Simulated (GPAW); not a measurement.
# How CsPbI2Br absorbs and reflects light

Wanted: where CsPbI2Br starts to absorb, how strongly, and its refractive index.

Program: GPAW 26.7.0. Level of theory: DFT, PBE, plane-wave PAW (GPAW data sets), scalar-relativistic, RPA, optical limit. Results are calculated unless marked as measured.

### 1. The starting structure

The structure is tetragonal, space group P4/mmm (No. 123). The conventional cell has a = 6.375 Å, b = 6.375 Å, c = 5.962 Å, α = 90.00°, β = 90.00°, γ = 90.00°. Nearest to Pb lie 2 Br at 2.98 Å and 4 I at 3.19 Å. Cs has 8 I at 4.36 Å and 4 Br at 4.51 Å nearest. I has 2 Pb at 3.19 Å and 4 Cs at 4.36 Å nearest. Br has 2 Pb at 2.98 Å and 4 Cs at 4.51 Å nearest. Farther neighbours and most contacts between anions are not listed.

As a file:

```cif
data_structure
_symmetry_space_group_name_H-M 'P 1'
_symmetry_Int_Tables_number 1
_cell_length_a 6.3753
_cell_length_b 6.3753
_cell_length_c 5.9622
_cell_angle_alpha 90.000
_cell_angle_beta 90.000
_cell_angle_gamma 90.000
_cell_volume 242.33
loop_
_atom_site_label
_atom_site_type_symbol
_atom_site_fract_x
_atom_site_fract_y
_atom_site_fract_z
_atom_site_occupancy
Pb1 Pb 0.00000 0.00000 0.00000 1
Cs2 Cs 0.50000 0.50000 0.50000 1
I3 I 0.50000 0.00000 0.00000 1
I4 I 0.00000 0.50000 0.00000 1
Br5 Br 0.00000 0.00000 0.50000 1
```

### 2. Ground state

The self-consistent density comes first; it also tells whether there is a gap, which decides the occupations and the need for a Drude term.

This step: DFT, PBE, plane-wave PAW (GPAW data sets), scalar-relativistic, ground state (GPAW 26.7.0).

File gs.py:

```python
from ase import Atoms
from ase.dft.bandgap import bandgap
from gpaw import GPAW, PW, FermiDirac

atoms = Atoms(['Pb', 'Cs', 'I', 'I', 'Br'],
              cell=[[6.375296000000, 0.000000000000, 0.000000000000],
                    [0.000000000000, 6.375296000000, 0.000000000000],
                    [0.000000000000, 0.000000000000, 5.962220000000]],
              scaled_positions=[[0.000000000000, 0.000000000000, 0.000000000000],
                                [0.500000000000, 0.500000000000, 0.500000000000],
                                [0.500000000000, 0.000000000000, 0.000000000000],
                                [0.000000000000, 0.500000000000, 0.000000000000],
                                [0.000000000000, 0.000000000000, 0.500000000000]],
              pbc=[True, True, True])
atoms.calc = GPAW(mode=PW(450), xc='PBE', kpts={'size': (4, 4, 4), 'gamma': True},
                  occupations=FermiDirac(0.05), maxiter=150, txt='gs.txt')
print('energy (eV)', atoms.get_potential_energy())
print('Fermi level (eV)', atoms.calc.get_fermi_level())
print('valence electrons', atoms.calc.get_number_of_electrons())
print('gap (eV)', bandgap(atoms.calc, output=None)[0])
print('direct gap (eV)', bandgap(atoms.calc, direct=True, output=None)[0])
atoms.calc.write('gs.gpw')
```

Run with:

```
$ OMP_NUM_THREADS=1 python gs.py
```

Numbers of over 12 decimals in the logs are rounded to 6 here.

The program printed:

```text
__  _  _
 | _ |_)|_||  |
 |__||  | ||/\| - 26.7.0

Versions:
  Python: 3.12.14
  ASE:    3.29.0
  Numpy:  2.5.5
  Scipy:  1.18.1
  Libxc:  7.0.0

Input parameters:
  mode=PW(ecut=450.000000),
  kpts=MonkhorstPack(size=(4, 4, 4), gamma=True),
  maxiter=150,
  occupations=Occupations(name='fermi-dirac', width=0.05, fixmagmom=False),
  xc=XC(name='PBE')

Diagonalizing LCAO Hamiltonian
Converting LCAO to pw mode
     .---------------.
    /|               |
   / |               |
  /  |               |
 *   |               |
 |   |               |
 |   |     Cs        |
 |   .---------------.
 Br /               /
 | /               /
 |/               /
 Pb------I-------*

Atoms  # Å, Bohr magnetons
|   | symbol |        x |        y |        z |    initial magnetic moments |
| 0 |     Pb | 0.000000 | 0.000000 | 0.000000 | ( 0.0000,  0.0000,  0.0000) |
| 1 |     Cs | 3.187648 | 3.187648 | 2.981110 | ( 0.0000,  0.0000,  0.0000) |
| 2 |      I | 3.187648 | 0.000000 | 0.000000 | ( 0.0000,  0.0000,  0.0000) |
| 3 |      I | 0.000000 | 3.187648 | 0.000000 | ( 0.0000,  0.0000,  0.0000) |
| 4 |     Br | 0.000000 | 0.000000 | 2.981110 | ( 0.0000,  0.0000,  0.0000) |

Unit cell  # Å
| periodic |        x |        y |        z |  lengths |    angles |
|      yes | 6.375296 | 0.000000 | 0.000000 | 6.375296 | 90.000000 |
|      yes | 0.000000 | 6.375296 | 0.000000 | 6.375296 | 90.000000 |
|      yes | 0.000000 | 0.000000 | 5.962220 | 5.962220 | 90.000000 |

Number of symmetries: 16
Symmetry operations  # r_c * U_cc + t_c -> r_c
|    | kind |            matrix            |
|  0 |  E   |  1, 0, 0,  0, 1, 0,  0, 0, 1 |
|  1 |  σ   |  1, 0, 0,  0, 1, 0,  0, 0,-1 |
|  2 |  σ   |  1, 0, 0,  0,-1, 0,  0, 0, 1 |
|  3 |  C2  |  1, 0, 0,  0,-1, 0,  0, 0,-1 |
|  4 |  σ   |  0, 1, 0,  1, 0, 0,  0, 0, 1 |
|  5 |  C2  |  0, 1, 0,  1, 0, 0,  0, 0,-1 |
|  6 |  C4  |  0, 1, 0, -1, 0, 0,  0, 0, 1 |
|  7 |  S4  |  0, 1, 0, -1, 0, 0,  0, 0,-1 |
|  8 |  C4  |  0,-1, 0,  1, 0, 0,  0, 0, 1 |
|  9 |  S4  |  0,-1, 0,  1, 0, 0,  0, 0,-1 |
| 10 |  σ   |  0,-1, 0, -1, 0, 0,  0, 0, 1 |
| 11 |  C2  |  0,-1, 0, -1, 0, 0,  0, 0,-1 |
| 12 |  σ   | -1, 0, 0,  0, 1, 0,  0, 0, 1 |
| 13 |  C2  | -1, 0, 0,  0, 1, 0,  0, 0,-1 |
| 14 |  C2  | -1, 0, 0,  0,-1, 0,  0, 0, 1 |
| 15 |  i   | -1, 0, 0,  0,-1, 0,  0, 0,-1 |

BZ-sampling:
  Number of BZ points: 64
  Number of IBZ points: 18

  Monkhorst-Pack size: [4, 4, 4]
  Monkhorst-Pack shift: [0.125, 0.125, 0.125]

K-points  # in reciprocal-cell coordinates
|     |                                coordinates |     weight |
|   0 | (  0.00000000,   0.00000000,   0.00000000) | 0.01562500 |
|   1 | (  0.00000000,   0.00000000,   0.25000000) | 0.03125000 |
|   2 | (  0.00000000,   0.00000000,   0.50000000) | 0.01562500 |
|   3 | (  0.25000000,   0.00000000,   0.00000000) | 0.06250000 |
|   4 | (  0.25000000,   0.00000000,   0.25000000) | 0.12500000 |
|   5 | (  0.25000000,   0.00000000,   0.50000000) | 0.06250000 |
|   6 | (  0.25000000,   0.25000000,   0.00000000) | 0.06250000 |
|   7 | (  0.25000000,   0.25000000,   0.25000000) | 0.12500000 |
|   8 | (  0.25000000,   0.25000000,   0.50000000) | 0.06250000 |
|   9 | (  0.50000000,   0.00000000,   0.00000000) | 0.03125000 |
| ... |                                            |            |
|  17 | (  0.50000000,   0.50000000,   0.50000000) | 0.01562500 |

Plane wave coefficients: 5296
Cutoff: 450.000000 eV

Spin-components: 1 (collinear spins)
Bands:           26
Projectors:      26
Spin-degeneracy: 2
Datatype:        complex128

Parallelization:
  kpt:    1
  domain: 1
  band:   1

Density:
  Valence electrons: 44.0
  Components: 1
  Grid points: [32 32 30]
  Charge: 0.0  # |e|

Potential:
  Grid points: [32 32 30]

species:
  Pb:
    name:    Lead
    id:
    Z:       82.0
    valence: 14
    core:    68
    charge:  0.0  # [|e|]
    compensation charges:
      type: gauss
      rc: 0.38  # [Å]
      lmax: 2
    cutoffs:
      filter: 2.36  # [Å]
      core: 2.43  # [Å]
    projectors
    | kind |    occ | energy [eV] | rcut [Å] |
    |   6s |  2.000 |     -11.969 |    1.259 |
    |   6p |  2.000 |      -3.506 |    1.275 |
    |   5d | 10.000 |     -21.211 |    1.217 |
    |    s |        |      15.243 |    1.259 |
    |    p |        |      23.705 |    1.275 |
    |    d |        |       6.001 |    1.217 |

    Using partial waves for Pb as LCAO basis

  Cs:
    name:    Caesium
    id:
    Z:       55.0
    valence: 9
    core:    46
    charge:  0.0  # [|e|]
    compensation charges:
      type: gauss
      rc: 0.33  # [Å]
      lmax: 2
    cutoffs:
      filter: 2.06  # [Å]
      core: 2.51  # [Å]
    projectors
    | kind |    occ | energy [eV] | rcut [Å] |
    |   5s |  2.000 |     -26.706 |    1.164 |
    |   6s |  1.000 |      -2.085 |    1.164 |
    |   5p |  6.000 |     -13.523 |    1.058 |
    |    p |        |      13.688 |    1.058 |
    |    d |        |       0.000 |    1.058 |

    Using partial waves for Cs as LCAO basis

  I:
    name:    Iodine
    id:
    Z:       53.0
    valence: 7
    core:    46
    charge:  0.0  # [|e|]
    compensation charges:
      type: gauss
      rc: 0.37  # [Å]
      lmax: 2
    cutoffs:
      filter: 2.06  # [Å]
      core: 2.90  # [Å]
    projectors
    | kind |    occ | energy [eV] | rcut [Å] |
    |   5s |  2.000 |     -17.382 |    1.164 |
    |   5p |  5.000 |      -7.088 |    1.164 |
    |    s |        |       9.829 |    1.164 |
    |    p |        |      20.123 |    1.164 |
    |    d |        |       0.000 |    1.164 |

    Using partial waves for I as LCAO basis

  Br:
    name:    Bromine
    id:
    Z:       35.0
    valence: 7
    core:    28
    charge:  0.0  # [|e|]
    compensation charges:
      type: gauss
      rc: 0.35  # [Å]
      lmax: 2
    cutoffs:
      filter: 1.98  # [Å]
      core: 2.38  # [Å]
    projectors
    | kind |    occ | energy [eV] | rcut [Å] |
    |   4s |  2.000 |     -20.121 |    1.111 |
    |   4p |  5.000 |      -7.861 |    1.111 |
    |    s |        |       7.091 |    1.111 |
    |    p |        |      19.351 |    1.111 |
    |    d |        |       0.000 |    1.111 |

    Using partial waves for Br as LCAO basis

Reference energy: -1237058.378912  # eV

eigensolver:
  PPCG
  Converge bands: occupied
  niter=2

density mixing:
  MSR1-Mixer
  Pratt-step length: 0.05
  Maximum mixing coefficient: 0.75
  Old densities: 10
  SVD Regularization: 0.005
  Good broyden scale: 1.0
  Trust region scale: 1.0
  Backstep threshold: 4.0
  History deletion threshold: 6.0
  Fourier metric: weight=20.0, sigma=0.015

occupation numbers:
  Fermi-Dirac:
    width: 0.0500  # eV

poisson solver:
  ecut: 3600.000000  # eV

xc functional:
  name: PBE with 2 nearest neighbor stencil

convergence criteria:
- Maximum [total energy] change in last 3 cyles: 0.0005 eV / valence electron
- Maximum integral of absolute [dens]ity change: 0.0001 electrons / valence electron
- Maximum integral of absolute [eigenst]ate change: 4e-08 eV^2 / valence electron
maximum number of iterations: 150

SCF iterations
|iter     |      energy | eigst |  dens |
|iter:   1||  -15.286465 | -0.31 |       |
|iter:   2||  -15.187745 | -2.16 | -1.29 |
|iter:   3||  -14.749523 | -1.60 | -1.33 |
|iter:   4||  -14.749791 | -3.37 | -1.90 |
|iter:   5||  -14.751347c| -4.38 | -2.30 |
|iter:   6||  -14.751499c| -5.32 | -3.04 |
|iter:   7||  -14.751513c| -6.34 | -3.60 |
|iter:   8||  -14.751514c| -7.09 | -4.14c|
|iter:   9||  -14.751514c| -7.87c| -4.96c|

Converged in 9 steps
SCF loop duration: 34.527 s (3.836 s/step)
Energy contributions relative to reference atoms: (reference = -1237058.378912)

Energy contributions:
  Kinetic:          28.836238
  Coulomb:         -29.407862
  Zero:             -0.123808
  External:          0.000000
  Xc:              -14.056082
  Entropy:          -0.000000
  Spinorbit:         0.000000
  ----------------------------
  Free energy:     -14.751514
  Extrapolated:    -14.751514

dipole moment: (-83.516571, -83.516571, -83.582208)  # |e|*Ang

Fermi level: 2.804
Eigenvalues  # (at kpt = [0.000, 0.000, 0.000])
| band index |      eig [eV] | occ [0-2] |
|          0 |       -19.257 |     2.000 |
|        ... |               |           |
|         14 |        -1.448 |     2.000 |
|         15 |        -1.448 |     2.000 |
|         16 |         0.512 |     2.000 |
|         17 |         0.512 |     2.000 |
|         18 |         0.767 |     2.000 |
|         19 |         0.782 |     2.000 |
|         20 |         0.806 |     2.000 |
|         21 |         0.806 |     2.000 |
|         22 |         5.237 |     0.000 |
|         23 |         6.120 |     0.000 |
|         24 |         7.632 |     0.000 |
|         25 |         7.632 |     0.000 |

Gap: 1.410 eV
Transition (v -> c):
  (s=0, k=17, n=21, [0.50, 0.50, 0.50]) -> (s=0, k=17, n=22, [0.50, 0.50, 0.50])
No difference between direct/indirect transitions

--- standard output ---
energy (eV) -14.751514
Fermi level (eV) 2.803740
valence electrons 44.0
gap (eV) 1.410480
direct gap (eV) 1.410480
```

Wall time 41 s (1 thread of AMD EPYC 7R43, shared host); peak memory 0.25 GiB.

Read-outs, printed or worked out from the files:

- energy: -14.75 eV
- Fermi energy: 2.804 eV
- gap on the k-mesh: 1.410 eV
- direct gap on the mesh: 1.410 eV
- electrons: 44

There is a gap, 1.41 eV on this mesh (points off the mesh can give less), so no carriers' term is needed.

### 3. Bands for the response

At the fixed density, many empty bands are solved on the mesh of the response, since the spectrum sums over them.

This step: DFT, PBE, plane-wave PAW (GPAW data sets), scalar-relativistic, bands at fixed density (GPAW 26.7.0).

File nscf.py:

```python
from ase.dft.bandgap import bandgap
from gpaw import GPAW, FermiDirac

calc = GPAW('gs.gpw').fixed_density(kpts={'size': (4, 4, 6), 'gamma': True}, nbands=104, convergence={'bands': 98},
                                    occupations=FermiDirac(0.001), txt='nscf.txt')
print('gap (eV)', bandgap(calc, output=None)[0])
print('direct gap (eV)', bandgap(calc, direct=True, output=None)[0])
print('top band over the Fermi level (eV)', min(calc.get_eigenvalues(kpt=k)[97] for k in range(len(calc.get_ibz_k_points()))) - calc.get_fermi_level())
calc.write('full.gpw', mode='all')
```

Run with:

```
$ OMP_NUM_THREADS=1 python nscf.py
```

The program printed:

```text
Diagonalizing LCAO Hamiltonian
Converting LCAO to pw mode
convergence criteria:
- Maximum integral of absolute [eigenst]ate change: 4e-08 eV^2 / valence electron
maximum number of iterations: 150

SCF iterations
|iter     |      energy | eigst |  dens |
|iter:   1||             | +3.67 |       |
|iter:   2||             | +2.44 |       |
|iter:   3||             | +1.57 |       |
|iter:   4||             | +0.71 |       |
|iter:   5||             | +0.07 |       |
|iter:   6||             | -0.37 |       |
|iter:   7||             | -0.72 |       |
|iter:   8||             | -1.02 |       |
|iter:   9||             | -1.30 |       |
|iter:  10||             | -1.57 |       |
|iter:  11||             | -1.84 |       |
|iter:  12||             | -2.11 |       |
|iter:  13||             | -2.37 |       |
|iter:  14||             | -2.61 |       |
|iter:  15||             | -2.83 |       |
|iter:  16||             | -3.04 |       |
[...]
|iter:  32||             | -6.35 |       |
|iter:  33||             | -6.51 |       |
|iter:  34||             | -6.68 |       |
|iter:  35||             | -6.87 |       |
|iter:  36||             | -7.00 |       |
|iter:  37||             | -7.15 |       |
|iter:  38||             | -7.29 |       |
|iter:  39||             | -7.40 |       |
|iter:  40||             | -7.55c|       |
SCF steps: 40
  __  _  _
 | _ |_)|_||  |
 |__||  | ||/\| - 26.7.0

Versions:
  Python: 3.12.14
  ASE:    3.29.0
  Numpy:  2.5.5
  Scipy:  1.18.1
  Libxc:  7.0.0

Input parameters:
  mode=PW(ecut=450.000000),
  convergence={'bands': 98},
  gpts=array([32, 32, 30]),
  kpts=MonkhorstPack(size=(4, 4, 6), gamma=True),
  maxiter=150,
  nbands=104,
  occupations=Occupations(name='fermi-dirac', width=0.001, fixmagmom=False),
  parallel={},
  xc=XC(name='PBE')

--- standard output ---
gap (eV) 1.410480
direct gap (eV) 1.410480
top band over the Fermi level (eV) 22.997790
```

Wall time 12 min (1 thread); peak memory 0.47 GiB.

(Part 1 of 2 ends here.)

[Machine, clock and banner lines and Python warnings are left out of the logs.]

[Logs are printed without paths, hosts, clocks, repeated set-up lines and the standing remarks that a program may print on its own settings, such as how far it seeks lower states.]

[Hosts, paths, dates, database ids (printed as entryN), source tags and the programs' standing remarks are cut or masked in the printed files.]
